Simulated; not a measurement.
# The substitutional impurity Cr_Ga in GaN (F-43m) at charge +1, part 2 of 2

Aim: the structure, spin and electronic states of Cr_Ga in GaN (F-43m) with charge +1. The model is a cell of 54 host atoms with 1 Ga taken out and 1 Cr put in.

Plane-wave PAW DFT, r2SCAN; relaxation and single points of a defect supercell at fixed charge in a uniform background.

So far: Set-up; Relaxation, r2SCAN.

### Step 3. Single point

Level of this step: plane-wave PAW DFT, r2SCAN; single point of a charged defect supercell on the structure relaxed with r2SCAN; PAW set soft_1.

This run also reports how far each state near the gap is spread, and the spin density at the nuclei.

qp1_M2.point/input.yaml reads:

```yaml
crystal:
  checkpoint: "../qp1_M2.relax.run"
  host: checkpoint
total_charge: 1
basis:
  ecutwfc: 500
  xc_grid: 2
hamiltonian:
  xc: r2scan
  pseudopotentials: { kind: paw, paw: { folder: soft_1 } }
kpoints:
  mp_grid: { grid: [2, 2, 2], shift: [0.5, 0.5, 0.5] }
magnetization:
  spin_polarized: true
  initial_magnetization: 2
  spin_locking: { lock_magnetization: hard }
scf:
  occupations: { method: fermi_dirac, width: 0.01 }
  max_iter: 100
output:
  forces: true
  eigenvalues: true
  charged_corrections:
    epsilon: 6.0
    static_epsilon: 10.56
    defect_position: [0.333333, 0.666667, 0.666667]
  eigenstates: { localisation: true }
  populations: true
  efg: {}
checkpoint:
  read: "../qp1_M2.relax.run"
  write: "../qp1_M2.point.run"
  compress: false
  write_wavefunctions: false
  write_every: 100000
```

Run with:

```console
dft run input.yaml --threads 4 --pin off --max-ram 15073MiB --backend cpu --events-out ev --progress --plain --runs-dir out
```

Numbers of over 12 decimals in the logs are rounded to 6 here.

The program printed:

```text
[...]
crystal.checkpoint: the structure is that of <dir>, a `relax` run, at its step 4: its result, under r2scan at a charge of 1 e; 54 atoms read, 1 with a starting moment; crystal.structure_sha256 for this input is
[...]
Crystal: 54 atoms, lattice volume = 614.353 Å³
Basis set: ecut = 500 eV, 15593 PW (Γ), exchange–correlation on 144×144×144 points (8 copies of the dense FFT grid, shifted against one another)
Bands: 298, of which v1, the nominal top of the filled ones, is band 243 counted from 1 (242 counted from 0)
Symmetry: 1 space group operations
[...]
k-points: 4 of 8 (time reversal used)
[...]
Stability of the state it starts from, as read at its close in the collinear treatment: not read, because the mixer in use, unlike msr1, does not test its closes by its own steps (another_mixer); its run was given moments
Starting moments: Σ|m| = 2 μB on 1 of 54 sites; this step starts from the density that it was given
[...]
SCF iter   2: F=-112364.786222 eV  HF=-112364.786222 eV  |F-HF|=9.69e-9  |Δ(HF+E_count)|=   1.00e-8  Δρ=5.89e-7 (↑5.89e-7 ↓5.88e-7)  dr2=6.66e-9  dr2_τ=3.06e-11  dr2_m=2.11e-13  M=2.000 μB ∫|m|=2.402 μB  ethr=2.07e-12  ⟨swp⟩=2.0  Hψ=4360  notcnv=0
SCF 1 converged in 2 iterations: F = -112364.786222 eV  dr2 = 6.66e-9
[...]
this state was not tested for a lower state beside it, because the mixer in use, unlike msr1, does not test its closes by its own steps (another_mixer; see scf.mixing.algorithm and scf.lower_state_search)
SCF converged after 2 iterations
Magnetization: 2.0000 μB (244.0000 up, 242.0000 down)
Absolute magnetization: 2.4019 μB (∫|ρ↑−ρ↓|, with the PAW one-centre terms)
[...]
Per-site moments (μB) at R_I (Å): [(-3.331857085167628e-5, 0.801907), (-3.6074817093929024e-5, 0.800452), (-3.410298891152567e-5, 0.801935), [... 51 left out ...]
Free energy (F): -112364.786222 eV
[...]
Internal energy: -112364.786222 eV  (E = F + TS)
E sigma→0 (E₀):  -112364.786222 eV
Fermi energy:    10.684042 (↑ 10.684042, ↓ 10.806238) eV
[...]
--- Forces (eV/Å), atoms counted from 1 ---
  atom   1  Ga     0.00036931     0.00146297    -0.00053665
  atom   2  N      0.00011255    -0.00006930     0.00019299
  [... 15 atoms left out ...]
  atom  18  N      0.00101170    -0.00375689    -0.00342353
  [... 2 atoms left out ...]
  atom  21  Ga    -0.00001755    -0.00235678     0.00284350
  [... 1 atom left out ...]
  atom  23  Ga     0.00114661     0.00258471     0.00344245
  [... 6 atoms left out ...]
  atom  30  N     -0.00547158     0.00176249    -0.00405251
  [... 2 atoms left out ...]
  atom  33  Ga    -0.00102516     0.00005246     0.00006017
  atom  34  N     -0.00378434    -0.00474823     0.00284872
  atom  35  Cr     0.00720671     0.00686895     0.00513130
  atom  36  N     -0.00065735    -0.00146998    -0.00050875
  [... 14 atoms left out ...]
  atom  51  Ga    -0.00246176    -0.00056264     0.00245486
  [... 1 atom left out ...]
  atom  53  Ga     0.00155253     0.00173912     0.00231902
  [... 1 atom left out ...]
  max |Σ_I F_I| component: 8.02e-3 eV/Å
--- PAW observables at the nuclei: V_zz in 10²¹ V/m², potentials from the cell's mean, atoms counted from 1 ---
  [... 34 lines on atoms farther from the defect left out ...]
  atom  18  N  V_zz =    -0.037627   η = 0.5402   by run symmetry: allowed
            electrostatic potential = -517.459729 V   contact ρ = 1413.210086 e/Å³   contact ρ_s (e/Å³): all electrons -0.128915, valence -0.164783
  [... 4 lines on atoms farther from the defect left out ...]
  atom  21  Ga V_zz =    +3.330864   η = 0.3639   by run symmetry: allowed
[...]
atom  23  Ga V_zz =    +3.353258   η = 0.3883   by run symmetry: allowed
[...]
atom  30  N  V_zz =    -0.037405   η = 0.5853   by run symmetry: allowed
[...]
atom  33  Ga V_zz =    +3.357473   η = 0.3694   by run symmetry: allowed
[...]
atom  34  N  V_zz =    -0.036357   η = 0.5887   by run symmetry: allowed
[...]
atom  35  Cr V_zz =    +0.016018   η = 0.0780   by run symmetry: allowed
[...]
atom  36  N  V_zz =    +0.056815   η = 0.0436   by run symmetry: allowed
[...]
atom  51  Ga V_zz =    +3.329904   η = 0.3642   by run symmetry: allowed
[...]
atom  53  Ga V_zz =    +3.350747   η = 0.3882   by run symmetry: allowed
[...]
--- Charged-cell corrections in eV (Makov–Payne, q = +1.000 e, ε = 6.000 of the electrons, 10.560 with the ions) ---
[...]
E_corr1          = +0.407697  (monopole, q²α_M/2εL)
  F Makov-Payne    = n/a  (the rows are of the electrons' constant alone; dft place-levels tells what screens the charge)
[...]
--- Band table (eV; the first three rows and the last of 8) ---
[...]
[... further k-points left out ...]
--- Löwdin populations: 54 sites ---
  site symbol       q [e]    m [muB]
     0     Ga     12.1499    -0.0002
     1      N      5.7974    -0.0000
  [... 15 atoms left out ...]
    17      N      5.7408    -0.0344
  [... 2 atoms left out ...]
    20     Ga     12.1664     0.0124
  [... 1 atom left out ...]
    22     Ga     12.1663     0.0126
  [... 6 atoms left out ...]
    29      N      5.7408    -0.0344
  [... 2 atoms left out ...]
    32     Ga     12.1660     0.0127
    33      N      5.7408    -0.0345
    34     Cr     12.7987     1.9629
    35      N      5.7403    -0.0357
  [... 14 atoms left out ...]
    50     Ga     12.1664     0.0124
  [... 1 atom left out ...]
    52     Ga     12.1663     0.0126
  [... 1 atom left out ...]
  spilling = 0.001709 (of n_electrons = 486.000000)
```

Run time: 2.1 min. Hardware: 4 threads of Arm Neoverse V1, shared host; peak memory 4.9 GiB; 7.7 min of CPU time.

From eigenstates.tsv, first k-point; energies on the run's zero. The participation number counts the atoms that a state is spread over, of 54; bands count from 0.

```csv
spin,band,energy (eV),occupation,participation,largest share on,share
down,236,8.711,1.00,29.5,N38,0.07
down,237,8.714,1.00,31.0,N6,0.05
down,238,8.899,1.00,33.8,N38,0.05
down,239,8.899,1.00,33.8,N38,0.05
down,240,9.351,1.00,29.4,N2,0.05
down,241,9.351,1.00,29.4,N40,0.05
down,242,12.255,0.00,29.6,Cr35,0.14
down,243,12.585,0.00,2.0,Cr35,0.70
down,244,12.585,0.00,2.0,Cr35,0.70
down,245,12.802,0.00,4.7,Cr35,0.44
down,246,12.881,0.00,2.8,Cr35,0.59
up,238,8.868,1.00,33.9,N38,0.04
up,239,8.868,1.00,33.9,N6,0.04
up,240,9.333,1.00,29.6,N2,0.06
up,241,9.333,1.00,29.6,N40,0.06
up,242,9.613,1.00,4.3,Cr35,0.46
up,243,9.613,1.00,4.3,Cr35,0.46
up,244,11.776,0.00,3.9,Cr35,0.49
up,245,12.077,0.00,3.0,Cr35,0.55
up,246,12.078,0.00,3.0,Cr35,0.55
up,247,12.462,0.00,41.3,Cr35,0.09
up,248,14.143,0.00,53.2,N36,0.02
```

Under r2SCAN at the first k-point of a 2×2×2 shifted mesh, the highest filled state is spin up, spread over 4 of 54 atoms, and the lowest empty one, 2.16 eV above it, is spin up, spread over 4 of 54 atoms.

Valence electrons by atom (Löwdin), nearest atoms first, with the excess over far atoms of the same element, which can also hold differences between inequivalent host sites (the log counts sites from 0):

```csv
atom,distance from the centre (Å),electrons,excess
Cr35,0.01,12.799,-
N34,1.87,5.741,-0.053
N36,1.88,5.740,-0.053
N18,1.89,5.741,-0.053
N30,1.89,5.741,-0.053
Ga21,3.18,12.166,0.016
Ga51,3.19,12.166,0.016
Ga23,3.19,12.166,0.016
```

The largest moments in the atoms' spheres: Cr35 1.63, N36 -0.03, N34 -0.03, N18 -0.03, N30 -0.03, Ga29 0.00 μB.

Isotropic hyperfine couplings from the contact spin densities (Fermi contact term with core polarisation, no dipolar part), the largest:

```csv
atom,isotope,distance from the centre (Å),contact spin density (e/Å³),A (MHz)
Ga29,69Ga,3.20,0.459,36.6
Ga33,69Ga,3.19,0.459,36.6
Ga17,69Ga,3.20,0.459,36.6
Ga23,69Ga,3.19,0.457,36.4
Ga53,69Ga,3.19,0.457,36.4
Ga31,69Ga,3.20,0.456,36.4
Ga21,69Ga,3.18,0.450,35.8
Ga51,69Ga,3.19,0.449,35.8
Ga5,69Ga,3.19,0.449,35.8
Ga47,69Ga,3.20,0.449,35.8
```

From the caveats of place-levels on the r2SCAN run of this state at a 2×2×2 shifted mesh, each cut to its opening words:

- charge +1 (2 μB): its alignment with the host at atomic sites is doubtful: the mean over the far sites moves by -0.1390 eV from their farther parts to their nearer, more than [...]
- charge +1 (2 μB): flagged: stability check not made

### Step 4. What came out

```
charge                                                                 : +1
total moment                                                           : 2.00 μB, locked in the input
energy gained in the first finished relaxation of this state as set up : 1.74 eV, from the randomly displaced start
largest displacement from the ideal sites                              : 0.06 Å
neighbours of Cr35                                                     : N 1.88, N 1.88, N 1.88, N 1.88, Ga 3.19, Ga 3.19, Ga 3.19, Ga 3.19, Ga 3.19, Ga 3.19, Ga 3.19, Ga 3.19, Ga 3.19, Ga 3.19 Å
correction by place-levels, image charge and alignment (r2SCAN)        : 0.25 eV
move of Cr35 off its site                                              : 0.00 Å
highest filled state at the first k-point                              : spin up, spread over 4 of 54 atoms
lowest empty state at the first k-point                                : 2.16 eV above it, spin up, spread over 4 of 54 atoms
largest moment in an atom's sphere                                     : 1.63 μB on Cr35
largest contact hyperfine coupling                                     : 37 MHz (69Ga, Ga29)
```

What this shows: At charge +1 the cell relaxes by 1.74 eV from its start (a figure that depends in part on that start) in its first finished relaxation; after the last one (r2SCAN) atoms stand up to 0.06 Å from the ideal sites; at the first k-point the highest filled state is spread over 4 of 54 atoms and the lowest empty one lies 2.16 eV above it. place-levels (r2SCAN) holds charge +1 at 2 μB (lowest) and 0 μB (1.49 eV over the lowest), and puts (+1/0) at 1.85 eV above the valence top, with a gap of 2.17 eV. The energy fell by 1.743 eV from the randomly displaced start; against the sites as typed, N36 ends farthest off, by 0.06 Å, once the mean shift is taken out. Against a neutral run at the same places, place-levels reads the difference in charge as narrow (1.30 Å where it is widest against the cell, wide from 1.35 Å); the carrier so read can be that of either run. What this leaves open: r2SCAN makes the gap too small and tends to spread out bound carriers.

[Logs are printed without paths, hosts, clocks, repeated set-up lines and the standing remarks that a program may print on its own settings, such as how far it seeks lower states.]

[Hosts, paths, dates, database ids (printed as entryN), source tags and the programs' standing remarks are cut or masked in the printed files.]

[A defect's name tells the site on which it was built; relaxed atoms can leave that site.]

[For some hosts the program warned that the k-mesh of the response run may be too coarse for force constants and the static dielectric constant; such warnings are not shown here.]
